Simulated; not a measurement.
# La_Al in AlN (P6_3mc), charge 0, part 2 of 2

How does the lattice of AlN (P6_3mc) respond to La_Al at charge 0, and which states lie at the filling edge? The model is a cell of 72 host atoms with 1 Al taken out and 1 La put in.

Plane-wave PAW DFT, r2SCAN; relaxation and single points of a defect supercell.

So far: The structure; Relaxing the atoms, r2SCAN.

### 3. Single point

Level of this step: plane-wave PAW DFT, r2SCAN; single point of a neutral defect supercell on the structure relaxed with r2SCAN; PAW set soft_1.

Defect states can disperse in a cell of this size, so the energy is taken again at a 2×2×2 shifted mesh, on the relaxed structure. This run also reports how far each state near the gap is spread.

The sampling is now a 2×2×2 shifted mesh.

The input, q0.point/input.yaml:

```yaml
crystal:
  checkpoint: "../q0.relax.run"
  host: checkpoint
basis:
  ecutwfc: 500
  xc_grid: 2
hamiltonian:
  xc: r2scan
  pseudopotentials: { kind: paw, paw: { folder: soft_1 } }
kpoints:
  mp_grid: { grid: [2, 2, 2], shift: [0.5, 0.5, 0.5] }
scf:
  occupations: { method: fermi_dirac, width: 0.01 }
  max_iter: 80
output:
  forces: true
  eigenvalues: true
  charged_corrections:
    epsilon: [4.49, 4.49, 4.72]
    static_epsilon: [8.15, 8.15, 9.65]
    defect_position: [0.444444, 0.555556, 0.499602]
  eigenstates: { localisation: true }
  populations: true
  band_densities: [{ bands: [v1, v1] }, { bands: [c1, c1] }]
  write_density: true
  write_potential: true
  volumetric_format: npy
  elf: true
checkpoint:
  read: "../q0.relax.run"
  write: "../q0.point.run"
  compress: false
  write_wavefunctions: false
  write_every: 100000
```

Run with:

```bash
$ dft run input.yaml --threads 4 --pin off --max-ram 7536MiB --backend cpu --events-out ev --progress --plain --runs-dir out
```

Numbers of over 12 decimals in the logs are rounded to 6 here.

Output:

```text
[...]
crystal.checkpoint: the structure is that of <dir>, a `relax` run, at its step 9: its result, under r2scan at a charge of 0 e; 72 atoms read, 0 with a starting moment; crystal.structure_sha256 for this input is
La: projections on atomic orbitals take those of the free atom [Kr 4d10] 4f0 5s2 5p6 5d1 6s2, of charge +0.00 (hamiltonian.pseudopotentials.projection_atoms); the dataset's partial waves leave at most 1.9e-5 of an orbital's norm unspanned inside its sphere
[...]
Crystal: 72 atoms, lattice volume = 748.907 Å³
Basis set: ecut = 500 eV, 18913 PW (Γ), exchange–correlation on 144×144×150 points (8 copies of the dense FFT grid, shifted against one another)
Bands: 220, of which v1, the nominal top of the filled ones, is band 148 counted from 1 (147 counted from 0)
Symmetry: 1 space group operations
[...]
k-points: 4 of 8 (time reversal used)
[...]
SCF iter   6: F=-39146.268968 eV  HF=-39146.268968 eV  |F-HF|=8.14e-9  |Δ(HF+E_count)|=   1.48e-7  Δρ=2.70e-6  dr2=4.04e-8  dr2_τ=4.61e-9  ethr=3.38e-11  ⟨swp⟩=11.5  Hψ=6383  notcnv=0
SCF 1 converged in 6 iterations: F = -39146.268968 eV  dr2 = 4.04e-8
[...]
SCF converged after 6 iterations
Free energy (F): -39146.268968 eV
[...]
Internal energy: -39146.268968 eV  (E = F + TS)
E sigma→0 (E₀):  -39146.268968 eV
Fermi energy:    10.149388 eV
[...]
--- Forces (eV/Å), atoms counted from 1 ---
  atom   1  Al     0.01981574    -0.01869639    -0.02354539
  atom   2  Al     0.01875452     0.02494036     0.00149077
  [... 7 atoms left out ...]
  atom  10  Al    -0.03787251     0.01752287    -0.00364773
  atom  11  N      0.07275096    -0.07021108     0.04857028
  [... 22 atoms left out ...]
  atom  34  La    -0.14609494     0.08822539    -0.11650154
  atom  35  N      0.06669204    -0.03248433     0.01660893
  atom  36  N     -0.05434152     0.03301712     0.02549676
  [... 3 atoms left out ...]
  atom  40  N     -0.03755554     0.01765825     0.06710099
  [... 1 atom left out ...]
  atom  42  Al    -0.03418093     0.02368375    -0.00041200
  atom  43  N      0.09550903    -0.03743128     0.04669579
  [... 22 atoms left out ...]
  atom  66  Al    -0.01258252    -0.02422914     0.00220640
  [... 6 atoms left out ...]
  max |Σ_I F_I| component: 1.04e-2 eV/Å
--- Band table (eV) ---
[...]
[... further k-points left out ...]
--- Löwdin populations: 72 sites ---
  site symbol       q [e]
     0     Al      1.8593
     1     Al      1.8652
  [... 7 atoms left out ...]
     9     Al      1.8650
    10      N      5.9284
  [... 22 atoms left out ...]
    33     La     10.4738
    34      N      5.9219
    35      N      6.0345
  [... 3 atoms left out ...]
    39      N      5.9562
  [... 1 atom left out ...]
    41     Al      1.8651
    42      N      5.9286
  [... 22 atoms left out ...]
    65     Al      1.8652
  [... 6 atoms left out ...]
  spilling = 0.008193 (of n_electrons = 296.000000)
--- Band densities, each state counted as filled ---
  window                                       electrons  max residual (eV)  cut levels
  bands: [v1, v1]                               2.000000             2.9e-9           0
  bands: [c1, c1]                               2.000000             1.5e-4           0
```

It took 80 s on 4 threads of Arm Neoverse V1, shared host; peak memory 4 GiB; 5.3 min of CPU time.

Reading the cycles: dr2 is the Hartree energy of the density residual (eV), the measure of convergence; HF is the Harris–Foulkes estimate of the energy, which meets the free energy F at convergence.

Under r2SCAN at a 2×2×2 shifted mesh the largest force component on this structure is 0.15 eV/Å, so it isn't at rest in these settings.

States next to the filling edge at the first k-point, on the run's own zero (eigenstates.tsv). The participation number counts the atoms that a state is spread over, of 72; bands count from 0.

| spin | band | energy (eV) | occupation | participation | largest share on | share |
| --- | --- | --- | --- | --- | --- | --- |
| both | 142 | 6.941 | 2.00 | 39.1 | N28 | 0.05 |
| both | 143 | 7.033 | 2.00 | 43.6 | N36 | 0.04 |
| both | 144 | 7.342 | 2.00 | 10.2 | N35 | 0.20 |
| both | 145 | 7.543 | 2.00 | 8.2 | N40 | 0.30 |
| both | 146 | 7.818 | 2.00 | 8.8 | N35 | 0.25 |
| both | 147 | 7.838 | 2.00 | 8.0 | N11 | 0.22 |
| both | 148 | 12.722 | 0.00 | 5.7 | La34 | 0.40 |
| both | 149 | 12.785 | 0.00 | 7.1 | La34 | 0.36 |
| both | 150 | 12.914 | 0.00 | 5.4 | La34 | 0.42 |
| both | 151 | 13.060 | 0.00 | 8.8 | La34 | 0.32 |
| both | 152 | 13.194 | 0.00 | 10.7 | La34 | 0.28 |

Under r2SCAN at the first k-point of a 2×2×2 shifted mesh, the highest filled state is spread over 8 of 72 atoms, and the lowest empty one, 4.88 eV above it, is spread over 6 of 72 atoms.

Valence electrons by atom (Löwdin), nearest atoms first, with the excess over far atoms of the same element, which can also hold differences between inequivalent host sites (the log counts sites from 0):

| atom | distance from the centre (Å) | electrons | excess |
| --- | --- | --- | --- |
| La34 | 0.07 | 10.474 | - |
| N43 | 2.21 | 5.929 | -0.146 |
| N11 | 2.22 | 5.928 | -0.147 |
| N35 | 2.23 | 5.922 | -0.153 |
| N40 | 2.38 | 5.956 | -0.119 |
| N36 | 3.04 | 6.034 | -0.041 |
| Al66 | 3.15 | 1.865 | 0.006 |
| Al42 | 3.15 | 1.865 | 0.006 |

Smooth density of the highest filled band in the ac plane at fractional y = 0.556, through the centre, with atoms of Al and N and La within 0.45 Å of it.

Ten steps, logarithmic in the rise over the least value, from '0' (0.00 Å⁻³) to '9' (0.18 Å⁻³), each cell a mean:
```
00000000000000000000000000
00000001100000011000000000
00000000002321000000000000
00000000124654200000000000
00000000247986310000000000
00000001247996310000000000
00011000137996310001100000
00110000147986310001110000
00000000135654200001100000
00000001355334310000000000
00000002467456521100000000
11000122466555333210001100
22001244346764345310012211
22001245426886455310012211
11000134324654343200001100
00000023211222222100000000
00000011100110010000000000
00110000002321000012210000
01222000024542100124421000
01222000023343100023432000
01121000011222100001332100
00000000000111000000121000
00000000000000000000000000
00000000000000000000000000
```
Columns run along a (9.3 Å), rows up along c (10.0 Å). Atoms in or near the plane, at fractional coordinates: Al at (0.10, 0.50), N at (0.11, 0.19), Al at (0.11, 0.00), N at (0.11, 0.69), La at (0.45, 0.51), N at (0.44, 0.19), Al at (0.44, 0.00), N at (0.44, 0.74), Al at (0.78, 0.50), N at (0.78, 0.19), Al at (0.78, 0.00), N at (0.77, 0.69).

Smooth density of the lowest empty band in the ac plane at fractional y = 0.556, through the centre, with atoms of Al and N and La within 0.45 Å of it.

Ten steps, logarithmic in the rise over the least value, from '0' (0.00 Å⁻³) to '9' (0.59 Å⁻³), each cell a mean:
```
00000000000000000000000000
00000000000000000000000000
00000000000000000000000000
00000000000000000000000000
10000000000000000000000111
11000000001110000000001111
11122000000110000012110111
00243001100110011013310000
00121012211331122101210000
00000233324662222210000000
00001333336874333321000000
00001333238997333321000000
00001221026885111210000000
00000100001331000010000000
00000000000110000000000000
00000000000000000000000000
00000000000000000000000000
00000000000110000000000000
00110000001221000001100000
00010000000110000001100000
00000000000000000000000000
00000000000000000000000000
00000000000000000000000000
00000000000000000000000000
```
Columns run along a (9.3 Å), rows up along c (10.0 Å). Atoms in or near the plane, at fractional coordinates: Al at (0.10, 0.50), N at (0.11, 0.19), Al at (0.11, 0.00), N at (0.11, 0.69), La at (0.45, 0.51), N at (0.44, 0.19), Al at (0.44, 0.00), N at (0.44, 0.74), Al at (0.78, 0.50), N at (0.78, 0.19), Al at (0.78, 0.00), N at (0.77, 0.69).

ELF in the ac plane at fractional y = 0.556, through the centre, with atoms of Al and N and La within 0.45 Å of it. It is the smooth field of the valence electrons, not physical close to the nuclei.

Ten even steps from '0' (0.02) to '9' (0.88), each cell a mean:
```
72001788860003788850005888
74002677751003677751015788
52001355421211245531013566
10000122124663112210001243
23454310368898520134443111
68888731598459831588887512
89648952598358832797479723
88427851378888622786269623
68989740023443101589898411
37998510146666300269985200
11222110388459820122221222
50000342486017822420102677
72001674277457625750004888
73003675248997336752015777
52002465213652136531013566
10000133200000023210001233
23443211134554211123443111
78888631478888721478888512
89659951598459842798479723
88338851588348832696169723
69889730379998611489898512
37997310137996200158996200
11221122211221122211221122
40000477640001577630102566
```
Columns run along a (9.3 Å), rows up along c (10.0 Å). Atoms in or near the plane, at fractional coordinates: Al at (0.10, 0.50), N at (0.11, 0.19), Al at (0.11, 0.00), N at (0.11, 0.69), La at (0.45, 0.51), N at (0.44, 0.19), Al at (0.44, 0.00), N at (0.44, 0.74), Al at (0.78, 0.50), N at (0.78, 0.19), Al at (0.78, 0.00), N at (0.77, 0.69).

From the caveats of place-levels on the r2SCAN run of this state at a 2×2×2 shifted mesh, each cut to its opening words:

- charge 0: its displacements don't fall off away from the defect: farther atoms stand 0.029 Å off the host's places

### 4. Outcome

```yaml
charge: 0
total_moment: none, the run has no spin polarisation
energy_gained_in_the_first_finished_relaxation_of_this_state_as_set_up: 8.93 eV, from the randomly displaced start
largest_displacement_from_the_ideal_sites: 0.48 Å
neighbours_of_la34: N 2.23, N 2.25, N 2.25, N 2.32, N 3.10, Al 3.15, Al 3.15, Al 3.15, Al 3.16, Al 3.16, Al 3.16, Al 3.16, Al 3.17, Al 3.17 Å
move_of_la34_off_its_site: 0.06 Å
highest_filled_state_at_the_first_k_point: spread over 8 of 72 atoms
lowest_empty_state_at_the_first_k_point: 4.88 eV above it, spread over 6 of 72 atoms
```

In words: At charge 0 the cell relaxes by 8.93 eV from its start (a figure that depends in part on that start) in its first finished relaxation; after the last one (r2SCAN) atoms stand up to 0.48 Å from the ideal sites; at the first k-point the highest filled state is spread over 8 of 72 atoms and the lowest empty one lies 4.88 eV above it. place-levels (r2SCAN) holds charge 0 at 0 μB, and puts (+1/0) at 0.32 eV and (0/−1) at 5.18 eV above the valence top, with a gap of 4.88 eV. The energy fell by 8.931 eV from the randomly displaced start; against the sites as typed, N40 ends farthest off, by 0.48 Å, once the mean shift is taken out. Keep in mind: r2SCAN makes the gap too small and tends to spread out bound carriers; spin–orbit coupling, which can matter with heavy atoms, is left out; force components of up to 0.15 eV/Å remain in a run at the final settings.

[Logs are printed without paths, hosts, clocks, repeated set-up lines and the standing remarks that a program may print on its own settings, such as how far it seeks lower states.]

[Hosts, paths, dates, database ids (printed as entryN), source tags and the programs' standing remarks are cut or masked in the printed files.]

[A defect's name tells the site on which it was built; relaxed atoms can leave that site.]

[For some hosts the program warned that the k-mesh of the response run may be too coarse for force constants and the static dielectric constant; such warnings are not shown here.]
